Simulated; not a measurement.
## Mg2Ge: optical spectrum from first principles

What colour and refractive index does Mg2Ge have at this level of theory? The cell comes from an older database entry, whose edges can differ from later determinations, mostly by under a per cent.

Calculated with an electronic-structure code; DFT, PBE, plane-wave PAW, default files, scalar-relativistic, independent-particle optical response without local fields.

The database entry behind the starting cell differs from later determinations by our own check (0.1 to 0.3 % short, probably kX units), so it need not match the best structure at ambient conditions.

## 1. Starting point

It takes space group Fm-3m (No. 225, cubic). Conventional cell: a = 6.378 Å, b = 6.378 Å, c = 6.378 Å, α = 90.00°, β = 90.00°, γ = 90.00°. Nearest to Ge lie 8 Mg at 2.76 Å. Nearest to Mg lie 4 Ge at 2.76 Å. Farther neighbours are not listed.

## 2. Ground state and bands

The self-consistent density comes first; it also tells whether there is a gap, which decides the occupations and the need for a Drude term.

This step: DFT, PBE, plane-wave PAW, default files, scalar-relativistic, ground state.

Input file input.yaml:

```yaml
crystal:
  lattice:
    - [0.0, 3.189, 3.189]
    - [3.189, 0.0, 3.189]
    - [3.189, 3.189, 0.0]
  atoms:
    - { symbol: Ge, position: [0.0, 0.0, 0.0] }
    - { symbol: Mg, position: [0.75, 0.75, 0.75] }
    - { symbol: Mg, position: [0.25, 0.25, 0.25] }
kpoints:
  mp_grid: { grid: [6, 6, 6] }
  band_path:
    path:
      - [[0.0, 0.0, 0.0], [0.5, 0.0, 0.5], [0.5, 0.25, 0.75], [0.375, 0.375, 0.75], [0.0, 0.0, 0.0], [0.5, 0.5, 0.5], [0.625, 0.25, 0.625], [0.5, 0.25, 0.75], [0.5, 0.5, 0.5], [0.375, 0.375, 0.75]]
      - [[0.625, 0.25, 0.625], [0.5, 0.0, 0.5]]
    npoints: 6
scf:
  occupations: { method: fermi_dirac, width: 0.05 }
  n_extra_bands: 7
hamiltonian:
  xc: pbe
  pseudopotentials: { kind: paw }
output:
  forces: true
  stress: true
  populations: true
  write_bands: true
  write_density: true
  write_potential: true
  elf: true
  volumetric_format: npy
```

Command:

```bash
> dft run input.yaml --threads 4 --pin off --max-ram 8192MiB --backend cpu --events-out ev --progress --plain --runs-dir out
```

Numbers of over 12 decimals in the logs are rounded to 6 here.

The program printed:

```text
scf.n_extra_bands = 7 over 17 filled bands (N_el = 34.0): the run solves 24 bands
Engine: dft, x86_64-unknown-linux-gnu
Pseudopotentials: kind: paw
Pseudopotential: Ge, paw, valence charge 14, recommended cutoff 420 eV (normal), Ge.paw
Pseudopotential: Mg, paw, valence charge 10, recommended cutoff 420 eV (normal), Mg.paw
Functional definition: PBE
  parameter kappa = 0.804
  parameter beta = 0.066725
  exchange = pbe_x(kappa = kappa, mu = beta*pi^2/3)
  correlation = pbe_c(beta = beta)
Crystal: 3 atoms, lattice volume = 64.862 Å³
Basis set: ecut = 420 eV, 1243 PW (Γ), exchange–correlation on 64×64×64 points (8 copies of the dense FFT grid, shifted against one another)
Bands: 24, of which v1, the nominal top of the filled ones, is band 17 counted from 1 (16 counted from 0)
Symmetry: 48 space group operations
Space group: Fm-3m (ITA 225), of the structure as read, at distance tolerance 4.0e-5 Å
k-points: 16 of 216
Non-local potential: Ge, projectors of the file, l = 0: 2, l = 1: 2, l = 2: 3, l = 3: 1
Non-local potential: Mg, projectors of the file, l = 0: 3, l = 1: 2, l = 2: 1
PAW form: soft (Blöchl's): semilocal exchange-correlation on the pseudo side does not see the compensation charge
PAW one-centre angular grid: Ge, 590 points (default); XC on 64 Gauss nodes
PAW one-centre angular grid: Mg, 110 points (default); XC on 64 Gauss nodes
Initial density: superposition of atomic densities (neutral atoms: chi_scale 0, normalization atom), corrected by the library's trained network
Initial wavefunctions: pseudopotential atomic-orbital guess
Functional: x = pbe(κ = 0.804, μ = 0.219515), c = pbe(β = 0.066725)
SCF iter   1: F=—  HF=-8143.395691 eV  |F-HF|=—  |Δ(HF+E_count)|=         —  Δρ=4.34e-3  dr2=3.23e-2  ethr=1.77e-3  ⟨swp⟩=5.9  Hψ=1752  notcnv=0
preconditioner: auto → Kerker (q_TF=auto, 2.450 Å⁻¹)  [metal: Δε(μ)=0.069 eV  Ē_g=9.096 eV  σ=0.050 eV  W_gap=0.33  n_scr=14 (ndim 8)  ℏωp=13.0 eV  f_vac=0.038  D(μ)=0.26/eV (n_scr^D=0)]
SCF iter   2: F=—  HF=-8143.390023 eV  |F-HF|=—  |Δ(HF+E_count)|=   5.67e-3  Δρ=2.94e-3  dr2=1.51e-2  ethr=9.51e-5  ⟨swp⟩=1.6  Hψ=529  notcnv=0  defer=9
SCF iter   3: F=—  HF=-8143.386595 eV  |F-HF|=—  |Δ(HF+E_count)|=   3.43e-3  Δρ=6.72e-4  dr2=5.51e-4  ethr=4.44e-5  ⟨swp⟩=2.0  Hψ=497  notcnv=0  defer=9
SCF iter   4: F=—  HF=-8143.386815 eV  |F-HF|=—  |Δ(HF+E_count)|=   2.20e-4  Δρ=3.93e-4  dr2=1.98e-4  ethr=1.62e-6  ⟨swp⟩=2.1  Hψ=499  notcnv=0  defer=9
SCF iter   5: F=—  HF=-8143.386988 eV  |F-HF|=—  |Δ(HF+E_count)|=   1.73e-4  Δρ=1.76e-4  dr2=2.57e-5  ethr=5.81e-7  ⟨swp⟩=2.0  Hψ=501  notcnv=0  defer=10
SCF iter   6: F=—  HF=-8143.386988 eV  |F-HF|=—  |Δ(HF+E_count)|=   5.82e-7  Δρ=7.69e-5  dr2=5.02e-6  ethr=7.57e-8  ⟨swp⟩=2.5  Hψ=589  notcnv=0  defer=10
SCF iter   7: F=—  HF=-8143.386989 eV  |F-HF|=—  |Δ(HF+E_count)|=   5.97e-7  Δρ=2.89e-5  dr2=7.88e-7  ethr=1.48e-8  ⟨swp⟩=2.0  Hψ=501  notcnv=0  defer=10
SCF iter   8: F=-8143.386989 eV  HF=-8143.386989 eV  |F-HF|=5.74e-9  |Δ(HF+E_count)|=   1.26e-7  Δρ=6.61e-6  dr2=3.14e-8  ethr=2.94e-10  ⟨swp⟩=10.2  Hψ=2570  notcnv=0
SCF 1 converged in 8 iterations: F = -8143.386989 eV  dr2 = 3.14e-8
  greatest PAW one-centre occupation: 1.000 electrons in one spin orbital (limit 2), on the Mg atom at site 2 (counted from 0), in its partial waves of l = 0
NSCF: frozen V_eff on 62 k-points
SCF converged after 8 iterations
Free energy (F): -8143.386989 eV
Harris-Foulkes:  -8143.386989 eV  (|F-HF|=5.74e-9)
Internal energy: -8143.385488 eV  (E = F + TS)
E sigma→0 (E₀):  -8143.386239 eV
Entropy (-TS):   -0.001500 eV (-0.500 meV/atom)
Fermi energy:    7.004483 eV
--- Per-component energies (eV) ---
  E_band       = -851.084881
  E_kinetic    = 263.483695
  E_local      = -5735.434695  (includes V_loc(G=0)·N_el)
  E_nonlocal   = 609.314266
  E_hartree    = 2260.616553
  E_xc         = -133.896018
  E_vxc        = -139.951642  (∫ρ·V_xc dr)
  E_paw        = -2604.939062  (= ΣΔE_a)
  E_vpaw       = -369.739066  (= ΣTr[D̂ρ^β])
  E_aug_tail   = 0.000324  (compensation charges beyond the density's cutoff)
  E_ewald      = -2802.530551
  E_smearing   = -0.001500  (= −TS)
  E_closure    = 0.000000  (closes the sum)
  Σ components = -8143.386989   (vs F -8143.386989, Δ=0.00e0)
--- Forces (eV/Å), atoms counted from 1 ---
  atom   1  Ge    -0.00000000     0.00000000    -0.00000000
  atom   2  Mg    -0.00000000    -0.00000000    -0.00000000
  atom   3  Mg     0.00000000     0.00000000    -0.00000000
  max |Σ_I F_I| component: 3.70e-17 eV/Å
--- Stress (GPa, compression-positive) ---
        0.983381       0.000000      -0.000000
        0.000000       0.983381       0.000000
       -0.000000       0.000000       0.983381
  P = ⅓ Tr σ = 0.9834 GPa (9.834 kbar)
--- Band table (eV; the first three rows and the last of 16) ---
  k-point 0: bands = [... 13 lower, -2.8235, 6.9324, 6.9324, 6.9324, 7.9920, 9.7585, 9.7585, 9.7585, ... 3 higher]
  k-point 1: bands = [... 13 lower, -2.5944, 5.0174, 6.6804, 6.6804, 8.5633, 10.1648, 10.1648, 10.6985, ... 3 higher]
  k-point 2: bands = [... 13 lower, -2.0053, 2.9999, 6.3313, 6.3313, 8.1369, 9.9685, 9.9685, 12.0323, ... 3 higher]
  k-point 15: bands = [... 13 lower, -1.0944, 2.7845, 3.8737, 4.3601, 8.6589, 9.2347, 11.9365, 12.3876, ... 3 higher]
--- Löwdin populations: 3 sites ---
  site symbol       q [e]
     0     Ge     16.3450
     1     Mg      8.6711
     2     Mg      8.6711
  spilling = 0.009203 (of n_electrons = 34.000000)
```

Run time: 0.88 s. Hardware: 4 threads of Intel Xeon 6975P-C (Granite Rapids), shared host; peak memory 0.37 GiB.

Read-outs, printed or worked out from the files:

```
free energy                  : -8143.3870 eV
Fermi energy                 : 7.004 eV
electrons                    : 34
symmetry operations          : 48
pressure                     : 0.9834 GPa
volume                       : 64.86 Å³
gap on the path              : 0.1407 eV
least direct gap on the path : 1.060 eV
```

The gap, 0.14 eV, is so small that the occupations stay smeared, and the carriers that the smearing makes get a Drude term. The cell is left with a pressure of 1.0 GPa, as it stands unrelaxed at this level.

The electronic bands at the labelled points (eV, zero at the Fermi level; v1 is the highest filled band, c1 the lowest empty one):

```
    point     v4     v3     v2     v1    c1    c2    c3    c4
        Γ  -9.83  -0.07  -0.07  -0.07  0.99  2.75  2.75  2.75
  halfway  -9.16  -2.80  -1.36  -1.36  1.31  1.68  5.05  5.05
        X  -8.12  -4.61  -2.08  -2.08  0.07  0.48  7.84  7.84
  halfway  -8.11  -4.39  -2.79  -2.49  1.06  1.58  5.80  6.27
        W  -8.09  -3.75  -3.75  -2.78  2.70  3.67  3.72  3.72
  halfway  -8.12  -4.07  -3.56  -2.33  1.54  3.15  4.59  4.99
        K  -8.14  -4.17  -3.58  -1.75  0.64  3.06  5.98  6.02
  halfway  -9.11  -3.23  -2.07  -0.47  2.22  3.54  3.60  3.64
        Γ  -9.83  -0.07  -0.07  -0.07  0.99  2.75  2.75  2.75
  halfway  -9.33  -3.07  -0.52  -0.52  1.34  3.19  3.19  4.72
        L  -8.59  -4.93  -0.81  -0.81  0.95  2.69  2.69  4.76
  halfway  -8.41  -4.63  -2.46  -1.24  1.38  3.26  3.75  5.34
        U  -8.14  -4.17  -3.58  -1.75  0.64  3.06  5.98  6.02
  halfway  -8.12  -4.07  -3.56  -2.33  1.54  3.15  4.59  4.99
        W  -8.09  -3.75  -3.75  -2.78  2.70  3.67  3.72  3.72
  halfway  -8.36  -4.53  -2.67  -1.58  2.19  2.31  4.65  5.25
        L  -8.59  -4.93  -0.81  -0.81  0.95  2.69  2.69  4.76
  halfway  -8.41  -4.63  -2.46  -1.24  1.38  3.26  3.75  5.34
        K  -8.14  -4.17  -3.58  -1.75  0.64  3.06  5.98  6.02
jump to U  -8.14  -4.17  -3.58  -1.75  0.64  3.06  5.98  6.02
  halfway  -8.12  -4.50  -2.73  -2.00  0.31  1.29  7.12  7.15
        X  -8.12  -4.61  -2.08  -2.08  0.07  0.48  7.84  7.84
```

The electronic bands as a text plot (rows in eV, shown from -8.1 to 5.8 only):

```
    5.5 |           +   + +    +++ +  +    ++   +    ++   ++
    5.0 | +  +      +  +  +     ++  +++++++  ++ +   ++ +++  +
    4.4 |            +++  +++  +             +   + +++      +
    3.8 |  ++         +    +++++    ++      +++   ++  +    ++
    3.2 | +          +++++     +++  ++++   ++  +++ +      ++ +
    2.6 |++++         +         ++++    ++++      +++  ++++   +
    2.1 | +++       ++       +++                 +  +++
    1.5 |    +      +  +   ++   ++ ++++   +++          + +++   +
    0.9 |+    ++  ++    +++       +    +++   ++++       +   ++
    0.3 |       ++++                                          +++
   -0.2 |**                  **********
   -0.8 | ***              **   ** *   *****           ****
   -1.4 |    *            *    *          * ***      *** * **
   -2.0 |  ** *****     **   ***    **     *   **   * *   *  ****
   -2.6 |    *     *****                    *    *** *     *   *
   -3.1 |           *      ****       *      *      *       * *
   -3.7 |     **     ********          *      ******         *
   -4.3 |       * ***  ***                   ****   **      ****
   -4.9 |        *                      *****         ******    *
   -5.5 |
   -6.0 |
   -6.6 |
   -7.2 |
   -7.8 |
         Γ       X    W  K        Γ      L     U  W     L   K|U X
```

Electrostatic potential energy in the ac plane of a cell with a along [110], b along [-110] and c along [001] of the cube at fractional y = 0.000, with atoms of Ge and Mg within 0.2 Å of it. With pseudopotentials it is smooth inside the atoms' cores, unlike the true potential.

Ten even steps from '_' (-65 eV) to '@' (10 eV), each cell a mean:
```
==++##@@@@@@@@@@@@@@##++====**%%@@@@@@@@@@@@%%**==
++**%%@@@@%%%%%%@@@@%%**++**##@@@@@@%%%%@@@@@@##**
%%@@@@@@%%**==**%%@@@@%%%%%%@@@@%%##++++##%%@@@@%%
@@@@@@@@##..__::##@@@@@@@@@@@@@@%%==____==%%@@@@@@
@@@@@@@@**..__..##@@@@@@@@@@@@@@%%==____==%%@@@@@@
@@@@@@@@%%++==**%%@@@@@@@@@@@@@@%%##====##%%@@@@@@
@@@@@@@@@@%%%%%%@@@@@@@@@@@@@@@@@@%%%%%%%%@@@@@@@@
@@@@@@@@@@@@@@@@@@@@@@@@@@@@@@@@@@@@@@@@@@@@@@@@@@
@@@@@@@@@@@@@@@@@@@@@@@@@@@@@@@@@@@@@@@@@@@@@@@@@@
@@@@@@@@@@@@@@@@@@@@@@@@@@@@@@@@@@@@@@@@@@@@@@@@@@
@@@@@@@@%%######%%@@@@@@@@@@@@@@@@%%####%%@@@@@@@@
@@@@@@@@##--..--##@@@@@@@@@@@@@@%%**::::**%%@@@@@@
@@@@@@%%**..__..**@@@@@@@@@@@@@@%%--____==%%@@@@@@
@@@@@@@@##--..--##@@@@@@@@@@@@@@%%++....**%%@@@@@@
##%%@@@@%%##**##%%@@@@%%####%%@@@@%%####%%@@@@%%##
++++%%@@@@@@@@@@@@@@##++++++**%%@@@@@@@@@@@@%%**++
--==##@@@@@@@@@@@@@@##==--==++%%@@@@@@@@@@@@%%++==
```

ELF in the ac plane of a cell with a along [110], b along [-110] and c along [001] of the cube at fractional y = 0.000, with atoms of Ge and Mg within 0.2 Å of it. It is the smooth field of the valence electrons, not physical close to the nuclei.

Ten even steps from '0' (0.02) to '9' (0.68), each cell a mean:
```
0269953599620147974479741
3589511159853469831138964
7897134327987799314424997
9983254523899996144441699
6641254521566653144441366
2220134301222221024410122
0011101011100001101001110
0001233321000001233332100
0001344431000001234432100
0001211121000001221121100
1111012101111111002200111
4431155411344432035530234
8762253522678874144441478
8994245414998897235532899
5798312138975689512216986
1479731389741258952259852
0159964699510037985589730
```

(Part 1 of 2 ends here.)

[Logs are printed without paths, hosts, clocks, repeated set-up lines and the standing remarks that a program may print on its own settings, such as how far it seeks lower states.]

[Hosts, paths, dates, database ids (printed as entryN), source tags and the programs' standing remarks are cut or masked in the printed files.]
